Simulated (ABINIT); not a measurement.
# A GW chain in ABINIT: CdSe (F-43m)

Aim: the G0W0 gap of CdSe (F-43m) on PBE with spin-orbit coupling, step by step.

Program: ABINIT 10.8.3. Level of theory: PBE and many-body steps on it, plane waves. Results are calculated unless marked as measured.

**Experimental background.**

- Gap 1.69 ± 0.02 eV: direct gap from (alpha E)^2 extrapolation; spectroscopic ellipsometry; 300 K; film (fully relaxed MBE film, 304 nm) on GaAs(100) (“Band gap bowing of binary alloys: Experimental results compared to theoretical tight-binding supercell calculations for CdZnSe”, 2010, arxiv:1007.2297).

### 1. Starting point

It takes space group F-43m (No. 216, cubic). Conventional cell: a = 6.050 Å, b = 6.050 Å, c = 6.050 Å, α = 90.00°, β = 90.00°, γ = 90.00°. Nearest to Cd lie 4 Se at 2.62 Å. Nearest to Se lie 4 Cd at 2.62 Å. Farther neighbours and most contacts between anions are not listed.

 The runs that relaxed it are not among those shown.

### 2. Ground state

This step: ABINIT 10.8.3; DFT, PBE with spin-orbit coupling, plane waves, norm-conserving pseudopotentials.

The ground-state density comes first.

run.abi

```
acell 3*1.0 Angstrom
rprim 
  -0.000000000000 3.025000000000 3.025000000000
  3.025000000000 0.000000000000 3.025000000000
  3.025000000000 3.025000000000 -0.000000000000
ntypat 2
znucl 48 34
natom 2
typat 1 2
xred 
  0.000000000000 0.000000000000 0.000000000000
  0.750000000000 0.750000000000 0.750000000000
pp_dirpath "pseudos"
pseudos "Cd.upf, Se.upf"
ecut 48
nspinor 2
ngkpt 4 4 4
nshiftk 1
shiftk 0 0 0
kptopt 1
chksymbreak 0
nband 54
occopt 1
tolvrs 1e-10
nstep 60
prtwf 0
optforces 0
optstress 0
indata_prefix "in"
outdata_prefix "out"
tmpdata_prefix "tmp"
```

On the command line:

```sh
OMP_NUM_THREADS=1 mpirun -n 8 abinit run.abi > log
```

Numbers of over 12 decimals in the logs are rounded to 6 here.

Log:

```text
.Version 10.8.3 of ABINIT. v10.8.2 released Aug 2026.

 Symmetries : space group F-4 3 m (#216); Bravais cF (face-center cubic)
================================================================================
 Values of the parameters that define the memory need of the present run
     intxc =       0    ionmov =       0      iscf =       7    lmnmax =      17
     lnmax =      17     mgfft =      54  mpssoang =       5    mqgrid =    3001
     natom =       2  nloc_mem =       1    nspden =       1   nspinor =       2
    nsppol =       1      nsym =      24    n1xccc =    2501    ntypat =       2
    occopt =       1   xclevel =       2
-    mband =          54        mffmem =           1         mkmem =           1
       mpw =        5961          nfft =      157464          nkpt =           8
================================================================================
  Rough estimation (10% accuracy) of disk space for files :
================================================================================

--------------------------------------------------------------------------------
------------- Echo of variables that govern the present computation ------------
--------------------------------------------------------------------------------
 -outvars: echo values of preprocessed input variables --------
            acell      1.8897261259E+00  1.8897261259E+00  1.8897261259E+00 Bohr

      chksymbreak           0
             ecut      4.80000000E+01 Hartree
-          fftalg         312

              ixc     -101130
              kpt      0.00000000E+00  0.00000000E+00  0.00000000E+00
                       2.50000000E-01  0.00000000E+00  0.00000000E+00
                       5.00000000E-01  0.00000000E+00  0.00000000E+00
                       2.50000000E-01  2.50000000E-01  0.00000000E+00
                       5.00000000E-01  2.50000000E-01  0.00000000E+00
                      -2.50000000E-01  2.50000000E-01  0.00000000E+00
                       5.00000000E-01  5.00000000E-01  0.00000000E+00
                      -2.50000000E-01  5.00000000E-01  2.50000000E-01
         kptrlatt        4    0    0      0    4    0      0    0    4
          kptrlen      3.23369634E+01
P           mkmem           1
            natom           2
            nband          54
            ngfft          54      54      54
             nkpt           8
          nspinor           2
            nstep          60
             nsym          24
           ntypat           2
              occ      1.000000  1.000000  1.000000  1.000000  1.000000  1.000000
                       1.000000  1.000000  1.000000  1.000000  1.000000  1.000000
                       1.000000  1.000000  1.000000  1.000000  1.000000  1.000000
                       1.000000  1.000000  1.000000  1.000000  1.000000  1.000000
                       1.000000  1.000000  1.000000  1.000000  1.000000  1.000000
                       1.000000  1.000000  1.000000  1.000000  1.000000  1.000000
                       1.000000  1.000000  1.000000  1.000000  1.000000  1.000000
                       1.000000  1.000000  0.000000  0.000000  0.000000  0.000000
                       0.000000  0.000000  0.000000  0.000000  0.000000  0.000000
        optforces           0
        optstress           0
            prtwf           0
            rprim     -0.0000000000E+00  3.0250000000E+00  3.0250000000E+00
                       3.0250000000E+00  0.0000000000E+00  3.0250000000E+00
                       3.0250000000E+00  3.0250000000E+00 -0.0000000000E+00
          spgroup         216

           tolvrs      1.00000000E-10

             xred      0.0000000000E+00  0.0000000000E+00  0.0000000000E+00
                       7.5000000000E-01  7.5000000000E-01  7.5000000000E-01
            znucl       48.00000   34.00000

================================================================================

 chkinp: Checking input parameters for consistency.

================================================================================
== DATASET  1 ==================================================================
-   mpi_nproc: 8, omp_nthreads: 1 (-1 if OMP is not activated)

--- !DatasetInfo
iteration_state: {dtset: 1, }
dimensions: {natom: 2, nkpt: 8, mband: 54, nsppol: 1, nspinor: 2, nspden: 1, mpw: 5961, }
cutoff_energies: {ecut:  48.0, pawecutdg:  -1.0, }
electrons: {nelect:   4.40000000E+01, charge:   0.00000000E+00, occopt:   1.00000000E+00, tsmear:   1.00000000E-02, }

 Real(R)+Recip(G) space primitive vectors, cartesian coordinates (Bohr,Bohr^-1):
 R(1)=  0.0000000  5.7164215  5.7164215  G(1)= -0.0874673  0.0874673  0.0874673
 R(2)=  5.7164215  0.0000000  5.7164215  G(2)=  0.0874673 -0.0874673  0.0874673
 R(3)=  5.7164215  5.7164215  0.0000000  G(3)=  0.0874673  0.0874673 -0.0874673
 Unit cell volume ucvol=  3.7359644E+02 bohr^3
 Angles (23,13,12)=  6.00000000E+01  6.00000000E+01  6.00000000E+01 degrees

 getcut: wavevector=  0.0000  0.0000  0.0000  ngfft=  54  54  54
         ecut(hartree)=     48.000   => boxcut(ratio)=   2.14248

--- Pseudopotential description ------------------------------------------------
- Cd Generated using ONCVPSP code by D. R. Hamann
- 48.00000  20.00000  180506                  znucl, zion, pspdat
12 -101130 2 -1 1368                          pspcod,pspxc,lmax,lloc,mmax
     nproj     2     4     3     0
     spin-orbit psp
        nprojso     4     4     0
  pspatm : epsatm=   19.69138377
         --- l  ekb(1:nproj) -->
[...]
1   10.220045    1.188432    0.002515    0.000023
             2    0.803919    0.094593    0.001041
  spin-orbit 1    0.533557   -0.383785    0.029453   -0.000471
  spin-orbit 2    0.059854   -0.007939    0.006429   -0.000190
 pspatm: atomic psp has been read  and splines computed

- Se Generated using ONCVPSP code by D. R. Hamann
- 34.00000  24.00000  180506                  znucl, zion, pspdat
12 -101130 2 -1 1214                          pspcod,pspxc,lmax,lloc,mmax
     nproj     2     2     2     0
     spin-orbit psp
        nprojso     4     3     0
  pspatm : epsatm=   25.40007005
         --- l  ekb(1:nproj) -->
[...]
2  -10.023456   -4.446239
  spin-orbit 1    0.229742    0.110085   -0.000668   -0.000080
  spin-orbit 2    0.019957    0.015212   -0.000061
 pspatm: atomic psp has been read  and splines computed

   1.98402397E+03                                ecore*ucvol(ha*bohr**3)
--------------------------------------------------------------------------------

_setup2: Arith. and geom. avg. npw (full set) are    5936.234    5936.228

================================================================================

--- !BeginCycle
iteration_state: {dtset: 1, }
solver: {iscf: 7, nstep: 60, nline: 4, wfoptalg: 0, }
tolerances: {tolvrs: 1.00E-10, }

     iter   Etot(hartree)      deltaE(h)  residm     vres2
 ETOT  1  -511.72439766743    -5.117E+02 1.714E+00 6.984E+02
 ETOT  2  -513.34460431373    -1.620E+00 4.165E-02 5.650E+02
 ETOT  3  -513.40256642016    -5.796E-02 3.186E-03 2.421E+01
 ETOT  4  -513.40366923635    -1.103E-03 4.127E-04 6.855E+00
 ETOT  5  -513.40420130323    -5.321E-04 5.368E-05 3.330E-02
 ETOT  6  -513.40420456120    -3.258E-06 3.340E-05 4.675E-03
 ETOT  7  -513.40420483015    -2.690E-07 5.956E-05 2.834E-03
 ETOT  8  -513.40420501648    -1.863E-07 2.810E-05 1.238E-04
 ETOT  9  -513.40420502821    -1.173E-08 4.998E-05 1.778E-05
 ETOT 10  -513.40420502975    -1.540E-09 2.622E-05 1.997E-08
 ETOT 11  -513.40420502975    -4.547E-12 4.252E-05 2.152E-09
 ETOT 12  -513.40420502972     3.354E-11 2.439E-05 2.111E-10
 ETOT 13  -513.40420502974    -2.103E-11 3.605E-05 2.293E-12

 At SCF step   13       vres2   =  2.29E-12 < tolvrs=  1.00E-10 =>converged.

--- !ResultsGS
iteration_state: {dtset: 1, }
comment   : Summary of ground state results
lattice_vectors:
- [ -0.0000000,   5.7164215,   5.7164215, ]
- [  5.7164215,   0.0000000,   5.7164215, ]
- [  5.7164215,   5.7164215,  -0.0000000, ]
lattice_lengths: [   8.08424,    8.08424,    8.08424, ]
lattice_angles: [ 60.000,  60.000,  60.000, ] # degrees, (23, 13, 12)
lattice_volume:   3.7359644E+02
convergence: {deltae: -2.103E-11, res2:  2.293E-12, residm:  3.605E-05, diffor:  0.000E+00, }
etotal    :  -5.13404205E+02
entropy   :   0.00000000E+00
fermie    :   1.91396361E-01
cartesian_stress_tensor: null
pressure_GPa: null
xred      :
- [  0.0000E+00,   0.0000E+00,   0.0000E+00, Cd]
- [  7.5000E-01,   7.5000E-01,   7.5000E-01, Se]
cartesian_forces: null
force_length_stats: {min: null, max: null, mean: null, }

 Integrated electronic density in atomic spheres:
 ------------------------------------------------
 Atom  Sphere_radius  Integrated_density
    1        2.00000         17.17486632
    2        2.00000         21.25212219
================================================================================

 ----iterations are completed or convergence reached----

 Mean square residual over all n,k,spin=   12.052E-08; max=  36.050E-06
 reduced coordinates (array xred) for    2 atoms
       0.000000000000      0.000000000000      0.000000000000
       0.750000000000      0.750000000000      0.750000000000
 rms dE/dt=  0.0000E+00; max dE/dt=  0.0000E+00; dE/dt below (all hartree)
    1       0.000000000000      0.000000000000      0.000000000000
    2       0.000000000000      0.000000000000      0.000000000000

 cartesian coordinates (angstrom) at end:
    1      0.000000     0.000000     0.000000
    2      4.537500     4.537500     4.537500
 length scales=  1.889726125908  1.889726125908  1.889726125908 bohr
              =  1.000000000000  1.000000000000  1.000000000000 angstroms
 prteigrs : about to open file out_EIG
 Fermi (or HOMO) energy (hartree) =   0.19140   Average Vxc (hartree)=  -0.34551
 Eigenvalues (hartree) for nkpt=   8  k points:
 kpt#   1, nband= 54, wtk=  0.01563, kpt=  0.0000  0.0000  0.0000 (reduced coord)
  -7.41904   -7.41904   -5.34143   -5.34143   -5.12565   -5.12565   -5.12565   -5.12565
  -3.54987   -3.54987   -2.26730   -2.26730   -2.05345   -2.05345   -2.05345   -2.05345
  -1.54771   -1.54771   -1.54771   -1.54771   -1.51492   -1.51492   -1.51484   -1.51484
  -1.51484   -1.51484   -0.27888   -0.27888   -0.11767   -0.11767   -0.11767   -0.11767
  -0.09892   -0.09892   -0.08751   -0.08751   -0.08751   -0.08751    0.17811    0.17811
   0.19140    0.19140    0.19140    0.19140    0.21011    0.21011    0.39449    0.39449
   0.40959    0.40959    0.40959    0.40959    0.54888    0.54888
 prteigrs : prtvol=0 or 1, do not print more k-points.

--- !EnergyTerms
iteration_state     : {dtset: 1, }
comment             : Components of total free energy in Hartree
kinetic             :  2.08062234149512E+02
hartree             :  2.09134567609953E+02
xc                  : -5.30490993570644E+01
Ewald energy        : -2.29369190464634E+02
psp_core            :  5.31060719777551E+00
local_psp           : -5.77175617476482E+02
non_local_psp       : -7.63177066888024E+01
total_energy        : -5.13404205029742E+02
total_energy_eV     : -1.39704401233751E+04
band_energy         : -8.19916468364945E+01

== END DATASET(S) ==============================================================
================================================================================

 -outvars: echo values of variables after computation  --------
           etotal     -5.1340420503E+02
            nband          54
             nkpt           8
          spgroup         216
 [... the other variables as echoed above ...]

 Calculation completed.
```

The job ended after 55 s (8 MPI ranks of AMD EPYC 7R43, shared host; peak memory 0.97 GiB).

This step gave:

```yaml
total_energy: -13970.4401 eV
gap: 0.5091 eV
k_of_the_valence_top: 0, 0, 0
k_of_the_conduction_bottom: 0, 0, 0
least_direct_gap: 0.5091 eV
```

The gap is direct, at Γ.

[end of part 1 of 3]

[Paths, hosts, dates, memory and timing lines, banners, echoed tables and standing remarks are left out of the program output.]

[Logs are printed without paths, hosts, clocks, repeated set-up lines and the standing remarks that a program may print on its own settings, such as how far it seeks lower states.]

[Runs of the session that timed out or met a known fault of the program may be left out.]

[Hosts, paths, dates, database ids (printed as entryN), source tags and the programs' standing remarks are cut or masked in the printed files.]

[G0W0 gaps are taken among the corrected bands and points alone; a level outside them can change the order at an edge.]

[Where the unnamed code stands beside ABINIT at settings called matched, ABINIT's density can come from a denser mesh and the files from another edition; pairs whose starting gaps differed by over 0.03 eV were left out, so agreement reads better than it is.]
